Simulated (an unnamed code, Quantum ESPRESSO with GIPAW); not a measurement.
# From a shielding tensor to span, skew and asymmetry: 35Cl in ZnCl2

A GIPAW calculation (LDA, plane-wave PAW, Quantum ESPRESSO with GIPAW in a patched development version; no macroscopic shape term) gives this shielding tensor, in ppm and Cartesian axes, for one Cl site of ZnCl2 (atom 2; bound to Zn3; site symmetry 3m):

```
    515.08        0.00        0.00
      0.00      515.08        0.00
      0.00        0.00      375.46
```

The cell is the R-3m form of a database entry, atoms relaxed, static and at 0 K.

Shifts follow from reference lines fitted to measured solids with this functional and these files. 35Cl: δ = (871.2 − σ) / 1.109, zero at aqueous Cl-, fitted to 4 measured values, from AlCl3, CuCl, KCl and NaCl, with a scatter of 3.1 ppm r.m.s., on σ without the shape term. Kinds of site that fitted badly were split off after the misses were seen, so the scatter is that of the points kept.

**Task.** Find the isotropic shielding, the principal values, span and skew, and the reduced anisotropy and asymmetry, and turn them into shifts.

1. The isotropic value is a third of the trace: (515.08 + 515.08 + 375.46) / 3 = 468.5 ppm.

2. Line positions depend to first order on the symmetric part alone, (σ + σᵀ)/2, which here differs from the tensor by rounding at most. Less the isotropic value it is

```
     46.54        0.00        0.00
      0.00       46.54        0.00
      0.00        0.00      -93.08
```

3. For this traceless matrix D, let p = tr(D²)/6 = 2166 and q = det(D)/2 = -100804. With φ = arccos(q / p^(3/2)) / 3 = 60.00°, the eigenvalues are 2√p cos(φ + 120°·m): 46.5, 46.5 and -93.1. So σ11 = 375.5, σ22 = 515.1 and σ33 = 515.1 ppm.

4. Span Ω = σ33 − σ11 = 139.6 ppm. Skew κ = 3(σ_iso − σ22)/Ω = -1.00.

5. In the Haeberlen order, zz is the value farthest from σ_iso (375.5), yy the nearest (515.1). The reduced anisotropy is σ_zz − σ_iso = -93.1 ppm and η = (σ_yy − σ_xx)/(σ_zz − σ_iso) = 0.00. η = 0 and κ = ±1 follow from the axis through the site.

6. On the shift scale δ = (871.2 − σ) / 1.109: δ_iso = 363.1 ppm, δ11 = 447.0, δ22 = 321.1, δ33 = 321.1 ppm. From the shielding alone, a static powder pattern of a rigid site has its edges at δ11 and δ33 and its peak at δ22; the quadrupolar coupling of this nucleus reshapes it and can swamp it. The line's scatter, 3.1 ppm, is the least error to expect on δ_iso. The slope was fitted to isotropic values, so its use on principal values is an assumption.

Wall times in the study that this comes from, which may hold more runs than are used here (LDA, ZnCl2, 3 atoms, k-mesh 6×6×6, cutoff 55 Ry), all on 2 MPI ranks of Arm Neoverse N1, shared host:

| program | run | wall time |
| --- | --- | --- |
| Quantum ESPRESSO's pw.x | SCF | 84 s |
| Quantum ESPRESSO's gipaw.x | NMR shieldings | 22 min |

Each time is that of one step. Some steps read the files of earlier runs, which need not all be listed here.

[Banner, clock, file and message-heading lines were taken out of the pw.x and gipaw.x logs.]

[Logs are printed without paths, hosts, clocks, repeated set-up lines and the standing remarks that a program may print on its own settings, such as how far it seeks lower states.]

[Hosts, paths, dates, database ids (printed as entryN), source tags and the programs' standing remarks are cut or masked in the printed files.]

[This study's Quantum ESPRESSO runs used a patched development version (8.0dev).]
